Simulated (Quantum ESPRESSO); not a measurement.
Entries from a set of simulations; values are calculated unless marked as measured.

## Magnetic state of FeBO3 from several starts

It takes space group R-3c (No. 167, trigonal). The conventional cell has a = 4.626 Å, b = 4.626 Å, c = 14.493 Å, α = 90.00°, β = 90.00°, γ = 120.00°. Fe has 6 O at 2.03 Å nearest. Nearest to B lie 3 O at 1.38 Å. Nearest to O lie 1 B at 1.38 Å and 2 Fe at 2.03 Å. Farther neighbours and most contacts between anions are not listed.

```
method                  : PBEsol with U = 4.5 eV on Fe d (ortho-atomic projectors); plane waves with GBRV 1.5 PBEsol potentials, no spin-orbit coupling, projections on orthogonalised atomic orbitals (and 2 further levels or steps)
program                 : Quantum ESPRESSO 7.5
settings of one run     : GBRV 1.5 PBEsol, cutoff 544.23 eV, 6×6×6 k-mesh, 54 bands, fermi-dirac occupations, smearing width 0.05 eV, collinear spin, SCF threshold 2.00e-8, Hubbard form dudarev, Hubbard projectors ortho-atomic, starting moments 4 -4 0 0 0 0 0 0 0 0 μB
cost                    : 4 runs, 3 min in all on 4 MPI ranks of Intel Xeon Platinum 8488C (Sapphire Rapids), shared host (the runs of this entry)
lowest state found      : antiferromagnetic (from antiferro +-)
largest site moment     : 4.01 μB
next state with moments : ferromagnetic, 125 meV a seeded atom higher
```

The largest moment reads 4.01 μB in the sphere and 4.35 μB by Löwdin projection; a site moment hangs on how space is shared out. Only these 2 starts were compared; other wavevectors, canted and longer-period orders were not.

[Logs and program files are shortened in this print: banners, set-up blocks, solver, clock and traceback lines can be left out without a mark of their own.]

[Logs are printed without paths, hosts, clocks, repeated set-up lines and the standing remarks that a program may print on its own settings, such as how far it seeks lower states.]

[Hosts, paths, dates, database ids (printed as entryN), source tags and the programs' standing remarks are cut or masked in the printed files.]

[Where a cell is said to come from a database of computed structures, the database is the Materials Project.]
